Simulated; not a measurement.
## Bilayer SrPb2N2: surface electronic structure

Aim: the bands that angle-resolved photoemission would see on bilayer SrPb2N2, and the vacuum level. Spin–orbit coupling is left out of the bands unless a step names it.

Calculated with an electronic-structure code; DFT, LDA, plane-wave PAW, default files, scalar-relativistic.

This is a report of a sequence of runs, with most program output left out.

### Step 1. The structure

It takes space group P-3m1 (No. 164, trigonal). The conventional cell has a = 3.582 Å, b = 3.582 Å, c = 9.485 Å, α = 90.00°, β = 90.00°, γ = 120.00°. Nearest to Pb lie 3 N at 2.43 Å. Sr has 6 N at 2.64 Å nearest. N has 3 Pb at 2.43 Å and 3 Sr at 2.64 Å nearest. Farther neighbours and most contacts between anions are not listed.

As a file:

```
Pb Sr N
1.0
     3.58243    0.00000    0.00000
    -1.79121    3.10247    0.00000
     0.00000    0.00000    9.48496
Pb Sr N
2 1 2
Cartesian
  0.0000 2.0683 7.6462
  1.7912 1.0342 1.8388
  0.0000 0.0000 4.7425
  0.0000 2.0683 3.1079
  1.7912 1.0342 6.3770
```

### Step 2. The crystal that the slab is cut from

The crystal itself, as given and without relaxation, is the reference for what the surface changes.

input.yaml reads:

```yaml
crystal:
  lattice:
    - [3.5824279516, 0.0, 0.0]
    - [-1.7912139758, 3.1024736133, 0.0]
    - [0.0, 0.0, 9.4849625017]
  atoms:
    - { symbol: Pb, position: [0.3333333333, 0.6666666667, 0.80613513] }
    - { symbol: Pb, position: [0.6666666667, 0.3333333333, 0.19386487] }
    - { symbol: Sr, position: [0.0, 0.0, 0.5] }
    - { symbol: "N", position: [0.3333333333, 0.6666666667, 0.32767127] }
    - { symbol: "N", position: [0.6666666667, 0.3333333333, 0.67232873] }
kpoints:
  mp_grid: { grid: [12, 12, 4] }
scf:
  occupations: { method: fermi_dirac, width: 0.02 }
  n_extra_bands: 12
hamiltonian:
  xc: lda
  pseudopotentials: { kind: paw }
output:
  forces: true
  stress: true
  efg: { contact_densities: true }
  dos:
    projected: true
    de: 0.05
    e_range: [-30, 12]
    nscf_kmesh: { grid: [12, 12, 4] }
```

The run is started by

```bash
> dft run input.yaml --threads 4 --pin off --max-ram 8192MiB --backend cpu --events-out ev --progress --plain --runs-dir out
```

Wall time 8.4 s (4 threads of Intel Xeon at 2.60GHz (Ice Lake), shared host); peak memory 0.65 GiB.

Numbers from this step:

- free energy: -27397.7436 eV
- Fermi energy: 9.353 eV
- symmetry operations: 12
- pressure: -4.351 GPa
- gap on the k-mesh: 0.3325 eV
- zero of energy: valence-band maximum
- share of occupied states in no projected shell: 0.0082 of the occupied states in the window

The DOS has structure finer than the step of the table below, so its rows give means over 1 eV, whole bins alone (the curve runs from -18.4 to 8.24 eV). Peaks (eV: height): total -16.6: 17.8, -16.3: 65.2, -7.6: 13.9; N 2p -3.1: 2.58, -2.6: 2.75, -2.2: 4.46, -1.4: 4.18; Pb 6p 3.2: 2.06, 3.7: 1.81, 5.7: 2.96, 6.1: 2.73; Pb 6s -7.6: 9.10; N 2s -16.6: 1.45, -12.4: 2.71, -11.8: 2.67, -7.6: 1.48.

The DOS by E, zero at the valence-band maximum; means over each step; 7 of 9 lines; values in states/eV/cell:

```
E (eV)  total     N 2p    Pb 6p    Pb 6s     N 2s    Sr 5p    Sr 5s
   -17   3.32   0.0112   0.0694   0.0201    0.296        0   0.0198
   -16   22.5    0.153   0.0710   0.0208   0.0842        0   0.0376
   -15  0.207  0.00112   8.5e-5   3.4e-5   1.7e-4        0   1.9e-4
   -14  0.153  0.00246  0.00987   0.0288   0.0735  0.00639   0.0282
   -13   1.35   0.0205    0.143    0.204    0.712    0.155   0.0625
   -12   2.49   0.0178    0.296    0.133     1.69    0.155   0.0280
   -11      0        0        0        0        0        0        0
   -10      0        0        0        0        0        0        0
    -9      0        0        0        0        0        0        0
    -8   2.03    0.323    0.151     1.29    0.220   0.0110   0.0127
    -7   1.97    0.328   0.0702     1.28    0.259   0.0125  0.00519
    -6      0        0        0        0        0        0        0
    -5      0        0        0        0        0        0        0
    -4  0.234    0.120   0.0901  0.00598  0.00411   4.8e-4  0.00644
    -3   3.34     1.88     1.12   0.0595   0.0583   0.0362   0.0950
    -2   4.29     3.06    0.828   0.0978   0.0294   0.0321   0.0925
    -1   3.90     2.55    0.749    0.358   0.0129   0.0278   0.0523
     0  0.231    0.174   0.0173   0.0241  0.00154  0.00127  0.00281
     1  0.610    0.197    0.277   0.0389   0.0502  0.00458  0.00874
     2   2.32    0.689     1.14    0.151    0.119   0.0106   0.0261
     3   2.76    0.530     1.24   0.0909    0.122  0.00802   0.0478
     4   3.12    0.446     1.25   0.0802   0.0950  0.00578    0.142
     5   3.03    0.299     1.42   0.0373   0.0663  0.00412   0.0641
     6   3.86    0.383     1.95   0.0237   0.0240  0.00190   0.0414
     7   1.92   0.0781    0.297  0.00282  0.00502   7.9e-4    0.208
```

Simulated valence spectra by photon energy, shown to 13 eV, since a deeper line would dwarf them at some energies; the 100 % can be that line's tail at the edge; this run's widths, added to any smearing of the DOS itself: Gaussian 0.35 eV, Lorentzian 0.2 eV plus 0.08 an eV of depth. Intensity against binding energy, zero at the valence-band maximum; values in % of the maximum within 13 eV:

```
binding energy (eV)  21.2 eV  150 eV  1486.7 eV  5950 eV  8047.8 eV
                 -1     2.02    2.86       3.39     3.94       3.39
                  0     8.63    9.67       5.22     6.92       6.37
                  1     76.9    77.3       22.9     39.1       39.3
                  2     91.3    92.5       23.8     35.4       34.1
                  3     59.0    59.9       22.8     36.0       34.8
                  4     10.5    12.3       9.50     12.8       11.7
                  5     2.97    5.81       8.79     10.9       9.67
                  6     2.88    7.93       12.6     17.1       15.9
                  7     11.9    31.8       37.2     63.3       64.6
                  8     10.0    26.1       35.0     57.6       57.8
                  9     1.88    10.2       20.6     24.5       21.6
                 10    0.818    12.3       25.4     26.9       22.3
                 11        -    26.2       40.5     40.4       33.1
                 12        -    75.9       82.5     78.3       64.5
```

Maxima picked by a test of local sharpness, so broad peaks and shoulders can be missing; peaks within 0.45 eV of a curve's cut are left out. Valence peaks, by row:

```
photon energy (eV)  binding energy (eV)  height (% of the maximum within 13 eV)  main shell  its share (%)
              21.2                7.483                                   18.97        N 2p          67.06
              21.2                1.433                                     100        N 2p          90.54
               150                16.23                                   282.3       Pb 5d          79.07
               150                12.28                                   81.34        N 2s          80.75
               150                7.483                                   45.43        N 2s          44.13
               150                1.433                                     100        N 2p          92.18
              1487                16.23                                    1290       Pb 5d           89.7
              1487                7.483                                   53.72       Pb 6s          59.92
              1487                3.083                                   23.07       Pb 6p          47.85
              1487                2.083                                   23.95       Pb 6p          39.08
              1487                1.333                                   27.52       Pb 6p          37.56
              5950                16.23                                    1342       Pb 5d          92.02
              5950                7.483                                   96.78       Pb 6s          79.55
              5950                3.083                                   36.67       Pb 6p          66.65
              5950                1.333                                   46.26       Pb 6p          49.46
              8048                16.23                                    1070       Pb 5d          92.02
              8048                7.483                                     100       Pb 6s          83.56
              8048                3.083                                   35.53       Pb 6p          69.57
              8048                1.283                                   46.23       Pb 6p          49.53
```

The spectra weight each projected shell by its atomic cross section (Dirac–Hartree–Slater) and angular factor, for unpolarised light with the analyser at 54.7° from the beam. Broadening, on top of any smearing of the DOS itself: a Gaussian of 0.35 eV and a Lorentzian of 0.2 eV plus 0.08 times the binding energy (full widths), Fermi edge at 300 K. Curves are cut 10 eV under the photon energy, above any shell that the free atom's threshold puts out of reach, or at the lower edge of the window: 10.9 eV at 21.2 eV, 18.4 eV at 150 eV, 18.4 eV at 1486.7 eV, 18.4 eV at 5950 eV and 18.4 eV at 8047.8 eV. Dipole terms alone, which is rough above 3 keV; no background, satellites or final-state effects.

How the area divides among the shells (%):

```
shell  21.2 eV  150 eV  1486.7 eV  5950 eV  8047.8 eV
Pb 6s      3.2     1.6        2.0      4.4        5.9
Pb 6p     10.0     1.0        1.2      2.4        3.0
Pb 5d      0.0    46.1       83.2     83.7       81.9
Sr 4p      0.0    11.5       11.0      8.3        8.1
 N 2s      0.0    18.5        2.3      1.0        0.9
 N 2p     86.7    21.2        0.3      0.0        0.0
```

Cross sections used, in Mb an electron:

```
shell  21.2 eV  150 eV  1486.7 eV  5950 eV  8047.8 eV
Pb 6s     0.31   0.010     4.9e-4   4.6e-5     2.6e-5
Pb 6p     0.99  0.0060     2.8e-4   2.4e-5     1.3e-5
Pb 5d        -   0.051     0.0037   1.5e-4     6.5e-5
Sr 4p        -   0.046     0.0018   5.6e-5     2.3e-5
 N 2s        -    0.12     5.8e-4   1.0e-5     4.1e-6
 N 2p      3.1   0.053     2.8e-5   1.2e-7     3.6e-8
```

At this lattice the functional leaves a pressure of -4.4 GPa, which narrows the bands against the functional's own equilibrium.

### Step 3. Relaxation

System of this step: SrPb2N2. The cell holds 10 atoms: 4 Pb, 4 N and 2 Sr. Its edges and angles: a = 3.582 Å, b = 3.582 Å, c = 30.292 Å, α = 90.0°, β = 90.0°, γ = 120.0°. It derives from SrPb2N2. How the cell was made: sheets cut from a layered crystal; 2 sheets. Regions: L1, 1 atom (1 Pb); L2, 1 atom (1 N); L3, 1 atom (1 Sr); rest, 7 atoms (3 N, 3 Pb and 1 Sr). Vacuum lies along c.

The cut or typed positions aren't at rest, and spectra shift with geometry, so the relaxation comes first. A dispersion term is on, which sets the spacing of the sheets. Its parameters are those fitted for PBE, a rough choice beside LDA, which binds strongly by itself.

input.yaml reads:

```yaml
crystal:
  lattice:
    - [3.582427952, 0.0, 0.0]
    - [-1.791213976, 3.102473613, 0.0]
    - [0.0, 0.0, 30.2923229587]
  atoms:
    - { symbol: Pb, position: [0.333333333, 0.666666667, 0.752412517] }
    - { symbol: "N", position: [0.666666667, 0.333333333, 0.710515806] }
    - { symbol: Sr, position: [0.0, 0.0, 0.6565572] }
    - { symbol: "N", position: [0.333333333, 0.666666667, 0.602598593] }
    - { symbol: Pb, position: [0.666666667, 0.333333333, 0.560701882] }
    - { symbol: Pb, position: [0.333333333, 0.666666667, 0.439298118] }
    - { symbol: "N", position: [0.666666667, 0.333333333, 0.397401407] }
    - { symbol: Sr, position: [0.0, 0.0, 0.3434428] }
    - { symbol: "N", position: [0.333333333, 0.666666667, 0.289484194] }
    - { symbol: Pb, position: [0.666666667, 0.333333333, 0.247587483] }
kpoints:
  mp_grid: { grid: [6, 6, 1] }
scf:
  occupations: { method: fermi_dirac, width: 0.02 }
  n_extra_bands: 10
hamiltonian:
  xc: lda
  pseudopotentials: { kind: paw }
  dispersion: d3bj
output:
  forces: true
  write_potential: true
  volumetric_format: []
relax:
  f_tol: 0.03
  max_steps: 45
```

It took 15 s on 4 threads; peak memory 0.83 GiB; 53 s of CPU time.

Relaxation path:

```
step  energy less that of the first step (eV)  largest force component (eV/Å)
   1                                   0.0000                          0.4976
   2                                  -0.0489                          0.5068
   3                                  -0.1680                          0.1267
   4                                  -0.2327                          0.1209
   5                                  -0.2396                          0.1362
   6                                  -0.2435                          0.0662
   7                                  -0.2442                          0.0021
   8                                  -0.2442                          0.0022
```

The run keeps the 12 symmetry operations that it works with, so distortions that break them were not tested.

The atoms that moved most (Å):

```
atom     dx     dy      dz  length
Pb10  0.000  0.000   0.554   0.554
 Pb1  0.000  0.000  -0.554   0.554
  N9  0.000  0.000   0.526   0.526
  N2  0.000  0.000  -0.526   0.526
 Sr3  0.000  0.000  -0.444   0.444
 Sr8  0.000  0.000   0.444   0.444
  N7  0.000  0.000   0.358   0.358
  N4  0.000  0.000  -0.358   0.358
```

Final coordinates:

```cif
data_structure
_symmetry_space_group_name_H-M 'P 1'
_symmetry_Int_Tables_number 1
_cell_length_a 3.5824
_cell_length_b 3.5824
_cell_length_c 30.2923
_cell_angle_alpha 90.000
_cell_angle_beta 90.000
_cell_angle_gamma 120.000
_cell_volume 336.68
loop_
_atom_site_label
_atom_site_type_symbol
_atom_site_fract_x
_atom_site_fract_y
_atom_site_fract_z
_atom_site_occupancy
Pb1 Pb 0.33333 0.66667 0.73411 1
N2 N 0.66667 0.33333 0.69314 1
Sr3 Sr 0.00000 0.00000 0.64190 1
N4 N 0.33333 0.66667 0.59079 1
Pb5 Pb 0.66667 0.33333 0.55004 1
Pb6 Pb 0.33333 0.66667 0.44996 1
N7 N 0.66667 0.33333 0.40921 1
Sr8 Sr 0.00000 0.00000 0.35810 1
N9 N 0.33333 0.66667 0.30686 1
Pb10 Pb 0.66667 0.33333 0.26589 1
```

A gap read on the k-mesh alone can miss the band edges.

Numbers from this step:

| Quantity | Value |
| --- | --- |
| free energy | -54798.1558 eV |
| Fermi energy | 4.357 eV |
| gap on the k-mesh | 0.7691 eV |
| ionisation potential, upper face | 4.513 eV |
| upper vacuum level less the lowest empty level (Kohn–Sham affinity) | 3.744 eV |
| ionisation potential, lower face | 4.513 eV |

Moves this large partly reflect the lattice, which isn't this functional's own: the parent crystal stands at -4.4 GPa.

### Step 4. Layer-resolved bands, DOS and potential

This is the main run. States are solved along the surface zone's path and weighed by where they lie along the normal, since photoemission sees the top layers.

input.yaml reads:

```yaml
crystal:
  lattice:
    - [3.5824279516, 0.0, 0.0]
    - [-1.7912139758, 3.1024736133, 0.0]
    - [0.0, 0.0, 30.2923229587]
  atoms:
    - { symbol: Pb, position: [0.3333333333, 0.6666666667, 0.7341128038] }
    - { symbol: "N", position: [0.6666666667, 0.3333333333, 0.6931389524] }
    - { symbol: Sr, position: [0.0, 0.0, 0.6419047621] }
    - { symbol: "N", position: [0.3333333333, 0.6666666667, 0.5907868269] }
    - { symbol: Pb, position: [0.6666666667, 0.3333333333, 0.5500399294] }
    - { symbol: Pb, position: [0.3333333333, 0.6666666667, 0.4499600706] }
    - { symbol: "N", position: [0.6666666667, 0.3333333333, 0.4092131731] }
    - { symbol: Sr, position: [0.0, 0.0, 0.3580952379] }
    - { symbol: "N", position: [0.3333333333, 0.6666666667, 0.3068610476] }
    - { symbol: Pb, position: [0.6666666667, 0.3333333333, 0.2658871962] }
kpoints:
  mp_grid: { grid: [12, 12, 1] }
scf:
  occupations: { method: fermi_dirac, width: 0.02 }
  n_extra_bands: 12
hamiltonian:
  xc: lda
  pseudopotentials: { kind: paw }
output:
  forces: true
  write_potential: true
  volumetric_format: []
  efg: { contact_densities: true }
  dos:
    projected: true
    de: 0.05
    e_range: [-30, 12]
    method: { smearing: { sigma: 0.12, scheme: gaussian } }
  eigenstates:
    kpoints:
      - [0.33333333, 0.33333333, 0.0]
      - [0.31666667, 0.31666667, 0.0]
      - [0.3, 0.3, 0.0]
      - [0.28333333, 0.28333333, 0.0]
      - [0.26666667, 0.26666667, 0.0]
      - [0.25, 0.25, 0.0]
      # [... 40 more points ...]
      - [0.36666667, 0.26666667, 0.0]
      - [0.35, 0.3, 0.0]
    e_range: [-8.0, 6.0]
    unfold:
      supercell_matrix: [[1, 0, 0], [0, 1, 0], [0, 0, 1]]
      layers:
        axis: 3
        edges: [0.133841, 0.332478, 0.433409, 0.566591, 0.667522, 0.866159]
```

The job ended after 18 s (4 threads; peak memory 1.2 GiB; 65 s of CPU time).

This step gave:

- free energy: -54795.3835 eV
- Fermi energy: 4.388 eV
- gap on the k-mesh: 0.7402 eV
- share of occupied states in no projected shell: 0.0084 of the occupied states in the window
- ionisation potential, upper face: 4.488 eV
- upper vacuum level less the lowest empty level (Kohn–Sham affinity): 3.748 eV
- ionisation potential, lower face: 4.488 eV

A(k,E), total over k along the path and E. Zero: valence-band maximum.

Ten even steps from '0' (0.0 eV⁻¹) to '9' (8.7 eV⁻¹), each cell a mean:
```
442333457765555653212322433134
015664345432323343223221132520
665345642112221123453100024556
222223410000000002221223321232
433443353000000023321122111234
011210001420002431223322333110
110000000023333100011233221111
000000000001110000000000000000
000000000111111100000000000000
000001223222122232122110000000
345655553357986544433333333433
432111248889998777665665433444
444434664652224644544445664334
433366433100000033233222213444
344743210000000001323444455433
332000000000000000011222212333
000000000000000000000000000000
000000000000000000000000000000
000000000000000000000000000000
000000000000000000000000000000
000000011111211111100000000000
000235443333333333453100000000
```
Columns: k along the path (Å⁻¹) from 0 to 2.77; rows upwards: E (eV) from -7.31 to 4.86.

A(k,E), top over k along the path and E. Zero: valence-band maximum.

Ten even steps from '0' (0.01 eV⁻¹) to '9' (1.95 eV⁻¹), each cell a mean:
```
642442347643334552112443447246
017896354222322243234321112720
564225731000000014652100012365
110013510000000001111122210001
876774375000000046531000000478
000000001741003641125643576200
000000000036554100000124200000
000000000001110000000000000000
000000000011111000000000000000
000000012222222221111110000000
556667664468996655544333444555
321001249999999877555665433333
665434665541113544544445675446
122478643000000034332112213321
445742100000000001234655666444
332000000000000000000000001233
000000000000000000000000000000
000000000000000000000000000000
000000000000000000000000000000
000000000000000000000000000000
000000000000000000000000000000
000137678766666677673100000000
```
Columns: k along the path (Å⁻¹) from 0 to 2.77; rows upwards: E (eV) from -7.31 to 4.86.

A(k,E), middle over k along the path and E. Zero: valence-band maximum.

Values in eV⁻¹, 12 rows by 16 columns, each cell a mean:
```
0.15 0.38 0.42 0.35 0.85 0.47 0.14 0.22 0.66 0.43 0.27 0.34 0.46 0.81 0.29 0.15
1.31 0.88 0.57 1.06 0.60 0.25 0.31 0.26 0.35 0.66 0.60 0.37 0.34 0.35 1.07 1.33
0.11 0.47 0.99 0.53 0.24 0.02 0.01 0.01 0.12 0.35 0.30 0.34 0.38 0.35 0.30 0.09
0.55 0.45 0.05 0.02 0.04 0.23 0.18 0.25 0.17 0.12 0.38 0.42 0.44 0.41 0.50 0.56
0.02 0.02 0.02 0.04 0.13 0.14 0.20 0.14 0.14 0.13 0.04 0.03 0.03 0.02 0.02 0.02
0.27 0.46 0.53 0.45 0.27 0.24 0.31 0.28 0.26 0.28 0.46 0.43 0.37 0.36 0.32 0.23
0.55 0.48 0.33 0.38 0.44 0.43 0.33 0.38 0.41 0.47 0.43 0.52 0.58 0.59 0.60 0.64
0.91 0.65 0.63 0.43 0.25 0.04 0.01 0.01 0.14 0.31 0.38 0.48 0.48 0.55 0.64 0.89
0.40 0.42 0.20 0.06 0.01 0.00 0.00 0.00 0.01 0.06 0.25 0.42 0.49 0.44 0.52 0.40
0.01 0.01 0.01 0.01 0.01 0.00 0.00 0.00 0.00 0.01 0.01 0.01 0.01 0.01 0.01 0.01
0.01 0.01 0.01 0.01 0.03 0.05 0.06 0.05 0.03 0.02 0.01 0.01 0.01 0.01 0.01 0.01
0.05 0.23 0.44 0.46 0.48 0.42 0.49 0.44 0.47 0.47 0.52 0.28 0.07 0.05 0.04 0.05
```
Columns: k along the path (Å⁻¹) from 0 to 2.77; rows upwards: E (eV) from -7.31 to 4.86.

(Continued in part 2 of 3.)

[Logs are printed without paths, hosts, clocks, repeated set-up lines and the standing remarks that a program may print on its own settings, such as how far it seeks lower states.]

[Hosts, paths, dates, database ids (printed as entryN), source tags and the programs' standing remarks are cut or masked in the printed files.]

[Maps of the electrostatic potential energy from the program leave out the sawtooth potential of an applied field or a dipole correction, so their vacuum need not be flat; work functions include it.]
